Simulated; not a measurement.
# Cd_i (4-fold void) (0) in a 54-atom cell of CdS (F-43m)

Wanted: the geometry of Cd_i (4-fold void) at charge 0 in CdS (F-43m), and the states that it brings. We take a cell of 54 host atoms with 1 Cd put in.

Program: an electronic-structure code. Level of theory: plane-wave PAW DFT, r2SCAN; relaxation and single points of a defect supercell. Results are calculated unless marked as measured.

### 1. Starting point

The cell holds 55 atoms: 28 Cd and 27 S. Cell: a = 12.471 Å, b = 12.471 Å, c = 12.471 Å, α = 60.0°, β = 60.0°, γ = 60.0°. It derives from CdS (space group F-43m). Nearest the centre at fractional (0.083, 0.750, 0.750): Cd55 at 0.00 Å, Cd17 at 2.55 Å, Cd13 at 2.55 Å, Cd5 at 2.55 Å, Cd35 at 2.55 Å, S52 at 2.94 Å, S48 at 2.94 Å, S54 at 2.94 Å.

Known beforehand: the electronic dielectric constant, 6.49, and the static one, 10.34, computed on the host (DFPT, PBEsol, on the r2SCAN cell), and a cell off the functional's own equilibrium shifts the ionic part.

The cell's shortest repeat is 12.5 Å.

The run is spin-polarised, with the moment locked to 2 μB.

### 2. Relaxation, r2SCAN

Random displacements of about 0.05 Å break the site symmetry at the start, so that the relaxation can reach a distorted minimum if there is one. Forces are taken at one point at (¼, ¼, ¼). The moment is locked at 2 μB to get this spin state; other moments, where tried, are runs of their own.

q0_M2.relax/input.yaml reads:

```yaml
crystal:
  lattice:
    - [0.0, 8.81802939, 8.81802939]
    - [8.81802939, 0.0, 8.81802939]
    - [8.81802939, 8.81802939, 0.0]
  atoms:
    - { symbol: Cd, position: [0.0, 0.0, 0.0] }
    - { symbol: S, position: [0.25, 0.25, 0.25] }
    - { symbol: Cd, position: [0.0, 0.0, 0.33333333] }
    - { symbol: S, position: [0.25, 0.25, 0.58333333] }
    - { symbol: Cd, position: [0.0, 0.0, 0.66666667] }
    - { symbol: S, position: [0.25, 0.25, 0.91666667] }
    - { symbol: Cd, position: [0.0, 0.33333333, 0.0] }
    - { symbol: S, position: [0.25, 0.58333333, 0.25] }
    - { symbol: Cd, position: [0.0, 0.33333333, 0.33333333] }
    - { symbol: S, position: [0.25, 0.58333333, 0.58333333] }
    - { symbol: Cd, position: [0.0, 0.33333333, 0.66666667] }
    - { symbol: S, position: [0.25, 0.58333333, 0.91666667] }
    - { symbol: Cd, position: [0.0, 0.66666667, 0.0] }
    - { symbol: S, position: [0.25, 0.91666667, 0.25] }
    - { symbol: Cd, position: [0.0, 0.66666667, 0.33333333] }
    - { symbol: S, position: [0.25, 0.91666667, 0.58333333] }
    - { symbol: Cd, position: [0.0, 0.66666667, 0.66666667] }
    - { symbol: S, position: [0.25, 0.91666667, 0.91666667] }
    - { symbol: Cd, position: [0.33333333, 0.0, 0.0] }
    - { symbol: S, position: [0.58333333, 0.25, 0.25] }
    - { symbol: Cd, position: [0.33333333, 0.0, 0.33333333] }
    - { symbol: S, position: [0.58333333, 0.25, 0.58333333] }
    - { symbol: Cd, position: [0.33333333, 0.0, 0.66666667] }
    - { symbol: S, position: [0.58333333, 0.25, 0.91666667] }
    - { symbol: Cd, position: [0.33333333, 0.33333333, 0.0] }
    - { symbol: S, position: [0.58333333, 0.58333333, 0.25] }
    - { symbol: Cd, position: [0.33333333, 0.33333333, 0.33333333] }
    - { symbol: S, position: [0.58333333, 0.58333333, 0.58333333] }
    - { symbol: Cd, position: [0.33333333, 0.33333333, 0.66666667] }
    - { symbol: S, position: [0.58333333, 0.58333333, 0.91666667] }
    - { symbol: Cd, position: [0.33333333, 0.66666667, 0.0] }
    - { symbol: S, position: [0.58333333, 0.91666667, 0.25] }
    - { symbol: Cd, position: [0.33333333, 0.66666667, 0.33333333] }
    - { symbol: S, position: [0.58333333, 0.91666667, 0.58333333] }
    - { symbol: Cd, position: [0.33333333, 0.66666667, 0.66666667] }
    - { symbol: S, position: [0.58333333, 0.91666667, 0.91666667] }
    - { symbol: Cd, position: [0.66666667, 0.0, 0.0] }
    - { symbol: S, position: [0.91666667, 0.25, 0.25] }
    - { symbol: Cd, position: [0.66666667, 0.0, 0.33333333] }
    - { symbol: S, position: [0.91666667, 0.25, 0.58333333] }
    - { symbol: Cd, position: [0.66666667, 0.0, 0.66666667] }
    - { symbol: S, position: [0.91666667, 0.25, 0.91666667] }
    - { symbol: Cd, position: [0.66666667, 0.33333333, 0.0] }
    - { symbol: S, position: [0.91666667, 0.58333333, 0.25] }
    - { symbol: Cd, position: [0.66666667, 0.33333333, 0.33333333] }
    - { symbol: S, position: [0.91666667, 0.58333333, 0.58333333] }
    - { symbol: Cd, position: [0.66666667, 0.33333333, 0.66666667] }
    - { symbol: S, position: [0.91666667, 0.58333333, 0.91666667] }
    - { symbol: Cd, position: [0.66666667, 0.66666667, 0.0] }
    - { symbol: S, position: [0.91666667, 0.91666667, 0.25] }
    - { symbol: Cd, position: [0.66666667, 0.66666667, 0.33333333] }
    - { symbol: S, position: [0.91666667, 0.91666667, 0.58333333] }
    - { symbol: Cd, position: [0.66666667, 0.66666667, 0.66666667] }
    - { symbol: S, position: [0.91666667, 0.91666667, 0.91666667] }
    - { symbol: Cd, position: [0.083333, 0.75, 0.75] }
  host:
    repeats: [3, 3, 3]
    atoms:
      - { symbol: Cd, position: [0.0, 0.0, 0.0] }
      - { symbol: S, position: [0.75, 0.75, 0.75] }
basis:
  ecutwfc: 500
  xc_grid: 2
hamiltonian:
  xc: r2scan
  pseudopotentials: { kind: paw, paw: { folder: soft_1 } }
kpoints:
  mp_grid: { grid: [1, 1, 1], shift: [0.25, 0.25, 0.25] }
magnetization:
  spin_polarized: true
  initial_magnetization: 2
  spin_locking: { lock_magnetization: hard }
scf:
  occupations: { method: fixed }
  max_iter: 80
output:
  forces: true
  charged_corrections:
    epsilon: 6.49
    static_epsilon: 10.34
    defect_position: [0.083333, 0.75, 0.75]
relax:
  f_tol: 0.02
  max_steps: 80
  random_displacement: { amplitude: 0.05, seed: 8020 }
checkpoint:
  write: "../q0_M2.relax.run"
  compress: false
  write_wavefunctions: true
  write_every: 100000
```

The run is started by

```
dft run input.yaml --threads 6 --pin off --max-ram 37683MiB --backend cuda --events-out ev --progress --plain --runs-dir out
```

Numbers of over 12 decimals in the logs are rounded to 6 here.

What it wrote:

```text
[... repeated set-up lines and file paths are left out, and long positions are rounded to six places ...]
Warning: This run holds its total moment fixed (magnetization.spin_locking.lock_magnetization: hard) and mixes its density by anderson or broyden (scf.mixing.algorithm, typed or taken by auto). [...]
Engine: dft, x86_64-unknown-linux-gnu
Pseudopotentials: kind: paw
Pseudopotential: Cd, paw, valence charge 20, recommended cutoff 500 eV (meta_gga), soft_1/Cd.paw
Pseudopotential: S, paw, valence charge 6, recommended cutoff 500 eV (meta_gga), soft_1/S.paw
Functional definition: r2SCAN
  parameter k0 = 0.174
  parameter k1 = 0.065
  parameter a1 = 4.9479
  exchange = r2scan_x(k0 = k0, k1 = k1, a1 = a1)
  correlation = r2scan_c
device memory: the entry about to start is reckoned to put 10.2 GiB on a device that reports 73.0 GiB free
GPU FFT provider: cuFFT
GPU libraries: cuBLAS 13.8.2, cuFFT 12.4.0, cuSOLVER 12.3.4
Crystal: 55 atoms, lattice volume = 1371.338 Å³
Basis set: ecut = 500 eV, 34717 PW (Γ), exchange–correlation on 192×192×192 points (8 copies of the dense FFT grid, shifted against one another)
Bands: 435, of which v1, the nominal top of the filled ones, is band 361 counted from 1 (360 counted from 0)
Symmetry: 1 space group operations
k-points: 1
Non-local potential: Cd, projectors of the file, l = 0: 3, l = 1: 2, l = 2: 2, l = 3: 1
Non-local potential: S, projectors of the file, l = 0: 2, l = 1: 2, l = 2: 1
PAW form: soft (Blöchl's): semilocal exchange-correlation on the pseudo side does not see the compensation charge
PAW frozen core: Cd, regenerated for the run's functional (the file was generated under x = pbe(κ = 0.804, μ = 0.219515), c = pbe(β = 0.066725))
PAW frozen core: S, regenerated for the run's functional (the file was generated under x = pbe(κ = 0.804, μ = 0.219515), c = pbe(β = 0.066725))
PAW one-centre angular grid: Cd, 590 points (default); XC on 160 Gauss nodes
PAW one-centre angular grid: S, 302 points (default); XC on 160 Gauss nodes
Initial density: superposition of atomic densities (chi_scale 0.1, normalization cell, long waves kept (reshape's long-wave potential 0.15 eV rms))
Starting moments: Σ|m| = 2 μB on 55 of 55 sites
Initial wavefunctions: pseudopotential atomic-orbital guess
GPU buffer pool allocated for 884736 grid points (all kernels)
GPU transforms: local potential: pruned to the plane-wave sphere, on 90×90×90; band sums: pruned to the plane-wave sphere, on 96×96×96
Functional: x = r2scan, c = r2scan; τ floored in thin density (d = 2e-4 eV/Å³)
iter 1 solved again at ethr=1.52e-3 eV; its pass at ethr=3.10e-3 eV (dr2=1.10e1 eV) is discarded
SCF iter   1: F=—  HF=-256004.600826 eV  |F-HF|=—  |Δ(HF+E_count)|=         —  Δρ=1.63e-2 (↑1.46e-2 ↓1.63e-2)  dr2=1.10e1  dr2_τ=1.21e-1  dr2_m=4.86e-2  M=2.000 μB ∫|m|=2.000 μB  β_m=1.20  ethr=1.52e-3  ⟨swp⟩=1.0  Hψ=3474  notcnv=0  defer=130
preconditioner: auto → Resta (q_TF=auto, 2.452 Å⁻¹)  ε∞=4.2  [insulator: Δε(μ)=0.588 eV  Ē_g=12.435 eV  n_scr=330 (ndim 8)  ℏωp=22.4 eV  f_vac=0.082  ε∞_Penn≈4.2]
spin=Collinear: Resta preconditioning applied to the charge; magnetization (m = ρ↑ − ρ↓) channel mixes plain (no charge-response kernel on spin).
SCF iter   2: F=—  HF=-256004.361662 eV  |F-HF|=—  |Δ(HF+E_count)|=   2.39e-1  Δρ=1.07e-2 (↑1.06e-2 ↓1.07e-2)  dr2=5.25e0  dr2_τ=8.23e-2  dr2_m=1.27e-3  M=2.000 μB ∫|m|=2.065 μB  β_m=1.20  ethr=1.52e-3  ⟨swp⟩=2.0  Hψ=966  notcnv=0  defer=143  κ⁻¹=1.0e0(r=1)
SCF iter   3: F=—  HF=-256004.666789 eV  |F-HF|=—  |Δ(HF+E_count)|=   3.05e-1  Δρ=4.34e-3 (↑4.34e-3 ↓4.27e-3)  dr2=8.35e-1  dr2_τ=6.31e-3  dr2_m=3.61e-3  M=2.000 μB ∫|m|=2.120 μB  β_m=1.20  ethr=7.27e-4  ⟨swp⟩=3.0  Hψ=1397  notcnv=0  defer=144  κ⁻¹=7.3e-2(r=2)
SCF iter   4: F=—  HF=-256004.767579 eV  |F-HF|=—  |Δ(HF+E_count)|=   1.01e-1  Δρ=2.24e-3 (↑2.19e-3 ↓2.24e-3)  dr2=2.08e-1  dr2_τ=1.44e-3  dr2_m=9.35e-4  M=2.000 μB ∫|m|=2.094 μB  β_m=1.20  ethr=1.16e-4  ⟨swp⟩=2.0  Hψ=988  notcnv=0  defer=144  κ⁻¹=2.2e-2(r=3)
SCF iter   5: F=—  HF=-256004.804345 eV  |F-HF|=—  |Δ(HF+E_count)|=   3.68e-2  Δρ=8.27e-4 (↑7.70e-4 ↓8.27e-4)  dr2=3.13e-2  dr2_τ=2.33e-4  dr2_m=5.51e-4  M=2.000 μB ∫|m|=2.089 μB  β_m=1.20  ethr=2.89e-5  ⟨swp⟩=2.0  Hψ=1210  notcnv=0  defer=144  κ⁻¹=3.7e-3(r=4)
SCF iter   6: F=—  HF=-256004.818734 eV  |F-HF|=—  |Δ(HF+E_count)|=   1.44e-2  Δρ=4.81e-4 (↑4.81e-4 ↓4.72e-4)  dr2=1.09e-2  dr2_τ=8.27e-5  dr2_m=9.22e-5  M=2.000 μB ∫|m|=2.096 μB  β_m=1.20  ethr=4.34e-6  ⟨swp⟩=2.0  Hψ=989  notcnv=0  defer=144  κ⁻¹=1.1e-3(r=5)
SCF iter   7: F=—  HF=-256004.829681 eV  |F-HF|=—  |Δ(HF+E_count)|=   1.09e-2  Δρ=2.04e-4 (↑1.98e-4 ↓2.04e-4)  dr2=1.55e-3  dr2_τ=2.91e-5  dr2_m=1.19e-5  M=2.000 μB ∫|m|=2.098 μB  β_m=1.20  ethr=1.51e-6  ⟨swp⟩=2.0  Hψ=1071  notcnv=0  defer=144  κ⁻¹=5.5e-5(r=6)
SCF iter   8: F=—  HF=-256004.825710 eV  |F-HF|=—  |Δ(HF+E_count)|=   3.97e-3  Δρ=1.07e-4 (↑1.07e-4 ↓9.92e-5)  dr2=5.08e-4  dr2_τ=4.59e-6  dr2_m=3.48e-6  M=2.000 μB ∫|m|=2.093 μB  β_m=1.20  ethr=2.14e-7  ⟨swp⟩=2.5  Hψ=1224  notcnv=0  defer=136  κ⁻¹=3.0e-5(r=7)
SCF iter   9: F=—  HF=-256004.825953 eV  |F-HF|=—  |Δ(HF+E_count)|=   2.43e-4  Δρ=3.21e-5 (↑3.21e-5 ↓2.90e-5)  dr2=3.73e-5  dr2_τ=1.01e-6  dr2_m=1.69e-6  M=2.000 μB ∫|m|=2.092 μB  β_m=1.20  ethr=7.03e-8  ⟨swp⟩=2.0  Hψ=1054  notcnv=0  defer=138  κ⁻¹=8.9e-6(r=8)
SCF iter  10: F=—  HF=-256004.825972 eV  |F-HF|=—  |Δ(HF+E_count)|=   1.84e-5  Δρ=2.27e-5 (↑2.27e-5 ↓2.21e-5)  dr2=1.13e-5  dr2_τ=5.34e-7  dr2_m=7.50e-8  M=2.000 μB ∫|m|=2.093 μB  β_m=1.20  ethr=1.39e-9  ⟨swp⟩=4.0  Hψ=2596  notcnv=0  κ⁻¹=1.2e-6(r=8)
SCF iter  11: F=—  HF=-256004.825985 eV  |F-HF|=—  |Δ(HF+E_count)|=   1.30e-5  Δρ=1.18e-5 (↑1.14e-5 ↓1.18e-5)  dr2=2.85e-6  dr2_τ=1.31e-7  dr2_m=9.62e-8  M=2.000 μB ∫|m|=2.093 μB  β_m=1.20  ethr=1.39e-9  ⟨swp⟩=3.5  Hψ=2099  notcnv=0  κ⁻¹=4.8e-6(r=8)
SCF iter  12: F=-256004.825988 eV  HF=-256004.825988 eV  |F-HF|=2.38e-8  |Δ(HF+E_count)|=   3.17e-6  Δρ=3.15e-6 (↑3.10e-6 ↓3.15e-6)  dr2=4.54e-7  dr2_τ=3.20e-9  dr2_m=1.03e-8  M=2.000 μB ∫|m|=2.093 μB  ethr=3.94e-10  ⟨swp⟩=3.0  Hψ=1931  notcnv=0
SCF 1 converged in 12 iterations: F = -256004.825988 eV  dr2 = 4.54e-7
  greatest PAW one-centre occupation: 1.002 electrons in one spin orbital (limit 2), on the Cd atom at site 54 (counted from 0), in its partial waves of l = 0
relax step   1: F+E_penalty+E_count = -256004.82598795 eV  Δ(F+E_penalty+E_count) = +0.000e0 eV  max|allowed force component| = 2.161e0 eV/Å  Δτ_max = 0.0000 Å  (12 SCF iters, dr2 threshold 1.00e-5 eV, accepted)
[... the SCF cycles and remarks between the steps are left out from here to the last step ...]
[...]
SCF iter   1: F=—  HF=-256006.311178 eV  |F-HF|=—  |Δ(HF+E_count)|=         —  Δρ=2.72e-4 (↑2.53e-4 ↓2.72e-4)  dr2=2.10e-3  dr2_τ=2.30e-2  dr2_m=1.82e-5  M=2.000 μB ∫|m|=2.098 μB  β_m=1.20  ethr=2.55e-6  ⟨swp⟩=5.5  Hψ=2329  notcnv=0  defer=144
SCF iter   2: F=—  HF=-256006.362367 eV  |F-HF|=—  |Δ(HF+E_count)|=   5.12e-2  Δρ=1.59e-4 (↑1.59e-4 ↓1.49e-4)  dr2=4.35e-4  dr2_τ=2.17e-5  dr2_m=7.83e-6  M=2.000 μB ∫|m|=2.099 μB  β_m=1.20  ethr=2.91e-7  ⟨swp⟩=3.0  Hψ=2139  notcnv=0  defer=144  κ⁻¹=1.0e0(r=1)
SCF iter   3: F=—  HF=-256006.362033 eV  |F-HF|=—  |Δ(HF+E_count)|=   3.34e-4  Δρ=1.16e-4 (↑1.16e-4 ↓1.14e-4)  dr2=2.63e-4  dr2_τ=9.95e-6  dr2_m=5.25e-7  M=2.000 μB ∫|m|=2.099 μB  β_m=1.20  ethr=6.03e-8  ⟨swp⟩=2.5  Hψ=1427  notcnv=0  defer=144  κ⁻¹=1.4e-3(r=2)
SCF iter   4: F=—  HF=-256006.362175 eV  |F-HF|=—  |Δ(HF+E_count)|=   1.41e-4  Δρ=3.43e-5 (↑2.94e-5 ↓3.43e-5)  dr2=3.80e-5  dr2_τ=7.30e-7  dr2_m=1.19e-6  M=2.000 μB ∫|m|=2.099 μB  β_m=1.20  ethr=3.64e-8  ⟨swp⟩=2.5  Hψ=1460  notcnv=0  defer=133  κ⁻¹=2.8e-4(r=3)
SCF iter   5: F=—  HF=-256006.381554 eV  |F-HF|=—  |Δ(HF+E_count)|=   1.94e-2  Δρ=1.35e-5 (↑1.35e-5 ↓1.29e-5)  dr2=1.23e-5  dr2_τ=6.46e-8  dr2_m=1.36e-7  M=2.000 μB ∫|m|=2.099 μB  β_m=1.20  ethr=5.27e-9  ⟨swp⟩=2.0  Hψ=1457  notcnv=0  defer=133  κ⁻¹=1.4e-4(r=4)
SCF iter   6: F=—  HF=-256006.381556 eV  |F-HF|=—  |Δ(HF+E_count)|=   2.02e-6  Δρ=6.90e-6 (↑6.90e-6 ↓6.30e-6)  dr2=2.81e-6  dr2_τ=2.22e-8  dr2_m=7.48e-8  M=2.000 μB ∫|m|=2.099 μB  β_m=1.20  ethr=1.70e-9  ⟨swp⟩=2.0  Hψ=1389  notcnv=0  defer=133  κ⁻¹=7.9e-5(r=5)
SCF iter   7: F=—  HF=-256006.381558 eV  |F-HF|=—  |Δ(HF+E_count)|=   1.28e-6  Δρ=4.50e-6 (↑4.50e-6 ↓4.40e-6)  dr2=4.45e-7  dr2_τ=9.33e-9  dr2_m=6.86e-9  M=2.000 μB ∫|m|=2.099 μB  β_m=1.20  ethr=3.89e-10  ⟨swp⟩=2.5  Hψ=1512  notcnv=0  defer=133  κ⁻¹=6.8e-6(r=6)
SCF iter   8: F=—  HF=-256006.381558 eV  |F-HF|=—  |Δ(HF+E_count)|=   2.71e-7  Δρ=3.00e-6 (↑3.00e-6 ↓2.97e-6)  dr2=1.96e-7  dr2_τ=3.92e-9  dr2_m=2.94e-10  M=2.000 μB ∫|m|=2.099 μB  β_m=1.20  ethr=6.17e-11  ⟨swp⟩=2.0  Hψ=1451  notcnv=0  defer=133  κ⁻¹=1.7e-6(r=7)
SCF iter   9: F=-256006.381558 eV  HF=-256006.381558 eV  |F-HF|=4.25e-9  |Δ(HF+E_count)|=   1.60e-7  Δρ=6.56e-7 (↑6.39e-7 ↓6.56e-7)  dr2=2.11e-8  dr2_τ=2.00e-10  dr2_m=5.91e-10  M=2.000 μB ∫|m|=2.099 μB  ethr=1.39e-11  ⟨swp⟩=4.0  Hψ=2686  notcnv=0
SCF 8 converged in 9 iterations: F = -256006.381558 eV  dr2 = 2.11e-8
relax step   8: F+E_penalty+E_count = -256006.38155806 eV  Δ(F+E_penalty+E_count) = -4.619e-4 eV  max|allowed force component| = 1.156e-2 eV/Å  Δτ_max = 0.0161 Å  (9 SCF iters, accepted)
NSCF: frozen V_eff on 1 k-points
the search or the solves at the SCF's close seem to have found levels that the self-consistency loop had missed (the run counts 2). By its estimate they hold under 1e-12 electrons; where the run keeps them, the occupations were computed again with them
iter 1 solved again at ethr=2.93e-12 eV; its pass at ethr=3.10e-3 eV (dr2=2.11e-8 eV) is discarded
SCF iter   1: F=—  HF=-256006.381558 eV  |F-HF|=—  |Δ(HF+E_count)|=         —  Δρ=6.56e-7 (↑6.38e-7 ↓6.56e-7)  dr2=2.11e-8  dr2_τ=2.00e-10  dr2_m=5.88e-10  M=2.000 μB ∫|m|=2.099 μB  β_m=1.20  ethr=2.93e-12  ⟨swp⟩=2.0  Hψ=3142  notcnv=0
SCF iter   2: F=-256006.381558 eV  HF=-256006.381558 eV  |F-HF|=6.40e-9  |Δ(HF+E_count)|=   1.66e-9  Δρ=4.74e-7 (↑4.74e-7 ↓4.61e-7)  dr2=1.27e-8  dr2_τ=8.30e-11  dr2_m=4.23e-11  M=2.000 μB ∫|m|=2.099 μB  ethr=2.93e-12  ⟨swp⟩=3.0  Hψ=1959  notcnv=0
SCF 9 converged in 2 iterations: F = -256006.381558 eV  dr2 = 1.27e-8
NSCF: frozen V_eff on 1 k-points
the band table was solved once a step of the walk had ended and its energy, with any forces and stress, was formed, with the checks that follow a solve (3396 applications of the Hamiltonian). They found nothing against the state; [...]
SCF converged after 2 iterations
Stability not checked: this state was not tested for a lower state beside it, because the mixer in use, unlike msr1, does not test its closes by its own steps (another_mixer; see scf.mixing.algorithm and scf.lower_state_search)
Magnetization: 2.0000 μB (362.0000 up, 360.0000 down)
Absolute magnetization: 2.1207 μB (∫|ρ↑−ρ↓|, with the PAW one-centre terms)
Spin contamination: 0.0028 ħ² per cell (⟨S²⟩ above its minimum at these occupations)
Per-site moments (μB) at R_I (Å): [(0.00767291, 1.045659), (0.012463, 1.042318), (0.00670373, 1.041112), [... 52 left out ...]
Free energy (F): -256006.381558 eV
Harris-Foulkes:  -256006.381558 eV  (|F-HF|=6.40e-9)
Internal energy: -256006.381558 eV  (E = F + TS)
E sigma→0 (E₀):  -256006.381558 eV
Fermi energy:    8.655436 (↑ 8.999800, ↓ 6.580777) eV
--- Per-component energies (eV) ---
  E_band       = -14947.173058
  E_kinetic    = 15190.861579
  E_local      = -113886.546937  (includes V_loc(G=0)·N_el)
  E_nonlocal   = 4329.964371
  E_hartree    = 51928.209515
  E_xc         = -6428.839136
  E_vxc        = -8471.567556  (∫ρ·V_xc dr)
  E_paw        = -132072.030991  (= ΣΔE_a)
  E_vpaw       = -16496.281607  (= ΣTr[D̂ρ^β])
  E_aug_tail   = 0.000365  (compensation charges beyond the density's cutoff)
  E_vtau       = 529.977861  (kinetic-family band-sum trace: ∫τ·v_τ [+ j·A + Jᵃ·Aᵃ] dr)
  E_ewald      = -75049.223210
  E_core_change = -18.777114  (= ΣΔE_core)
  E_smearing   = -0.000000  (= −TS)
  E_closure    = -0.000000  (closes the sum)
  Σ components = -256006.381558   (vs F -256006.381558, Δ=0.00e0)
--- Forces (eV/Å), atoms counted from 1 ---
  atom   1  Cd    -0.00115911    -0.00167887     0.00094446
  atom   2  S      0.00250214     0.00017114    -0.00099677
  [... 2 atoms left out ...]
  atom   5  Cd    -0.00089616    -0.00182206    -0.00414949
  [... 4 atoms left out ...]
  atom  10  S     -0.00557369    -0.00201907    -0.00023111
  [... 1 atom left out ...]
  atom  12  S     -0.00200993     0.00910823    -0.00477041
  atom  13  Cd     0.00280777     0.00128328     0.00722043
  [... 3 atoms left out ...]
  atom  17  Cd     0.00291112     0.01155993     0.00546879
  [... 17 atoms left out ...]
  atom  35  Cd     0.00075204     0.00222402     0.00041338
  [... 12 atoms left out ...]
  atom  48  S      0.00018459    -0.00079585    -0.00456955
  [... 3 atoms left out ...]
  atom  52  S     -0.00221154    -0.00268397     0.00201261
  [... 1 atom left out ...]
  atom  54  S      0.00411507    -0.00092442    -0.00311698
  atom  55  Cd     0.00606737    -0.00718467    -0.00745016
  max |Σ_I F_I| component: 7.23e-4 eV/Å
--- Band table (eV) ---
  k-point 0 ↑: bands = ["-97.9241", "-97.8325", "-97.8217", "-97.8170", [... 427 left out ...] "14.3003", "14.3024", "14.3067", "14.3155"]
  k-point 0 ↓: bands = ["-97.9017", "-97.8283", "-97.8172", "-97.8123", [... 427 left out ...] "14.3402", "14.3416", "14.3486", "14.3525"]
--- Relaxed structure (8 steps of the walk, 8 accepted, 0 SCFs on fresh bases) ---
  F+E_penalty+E_count = -256006.38155806 eV   max|allowed force component| = 1.156e-2 eV/Å
  atoms:
    - { symbol: Cd, position: [-0.000626, -0.001620, -0.001391] }
    - { symbol: S, position: [0.251455, 0.248396, 0.248348] }
    [... 2 atoms left out ...]
    - { symbol: Cd, position: [-0.015742, 0.031045, 0.651436] }
    [... 4 atoms left out ...]
    - { symbol: S, position: [0.258969, 0.578939, 0.578822] }
    [... 1 atom left out ...]
    - { symbol: S, position: [0.248244, 0.582911, 0.914267] }
    - { symbol: Cd, position: [-0.016605, 0.650770, 0.031624] }
    [... 3 atoms left out ...]
    - { symbol: Cd, position: [-0.001097, 0.667883, 0.666606] }
    [... 17 atoms left out ...]
    - { symbol: Cd, position: [0.367072, 0.650239, 0.649994] }
    [... 12 atoms left out ...]
    - { symbol: S, position: [0.911167, 0.578400, 0.925805] }
    [... 3 atoms left out ...]
    - { symbol: S, position: [0.911181, 0.926574, 0.578132] }
    [... 1 atom left out ...]
    - { symbol: S, position: [0.915935, 0.914388, 0.914861] }
    - { symbol: Cd, position: [0.093667, 0.757308, 0.758020] }
```

It took 24 s on 1 × NVIDIA H100 80GB HBM3 with 6 threads of AMD EPYC 7R13 (Zen 3), shared host; peak memory 3.5 GiB.

(Continued in part 2 of 2.)

[Logs are printed without paths, hosts, clocks, repeated set-up lines and the standing remarks that a program may print on its own settings, such as how far it seeks lower states.]

[Hosts, paths, dates, database ids (printed as entryN), source tags and the programs' standing remarks are cut or masked in the printed files.]

[A defect's name tells the site on which it was built; relaxed atoms can leave that site.]

[For some hosts the program warned that the k-mesh of the response run may be too coarse for force constants and the static dielectric constant; such warnings are not shown here.]
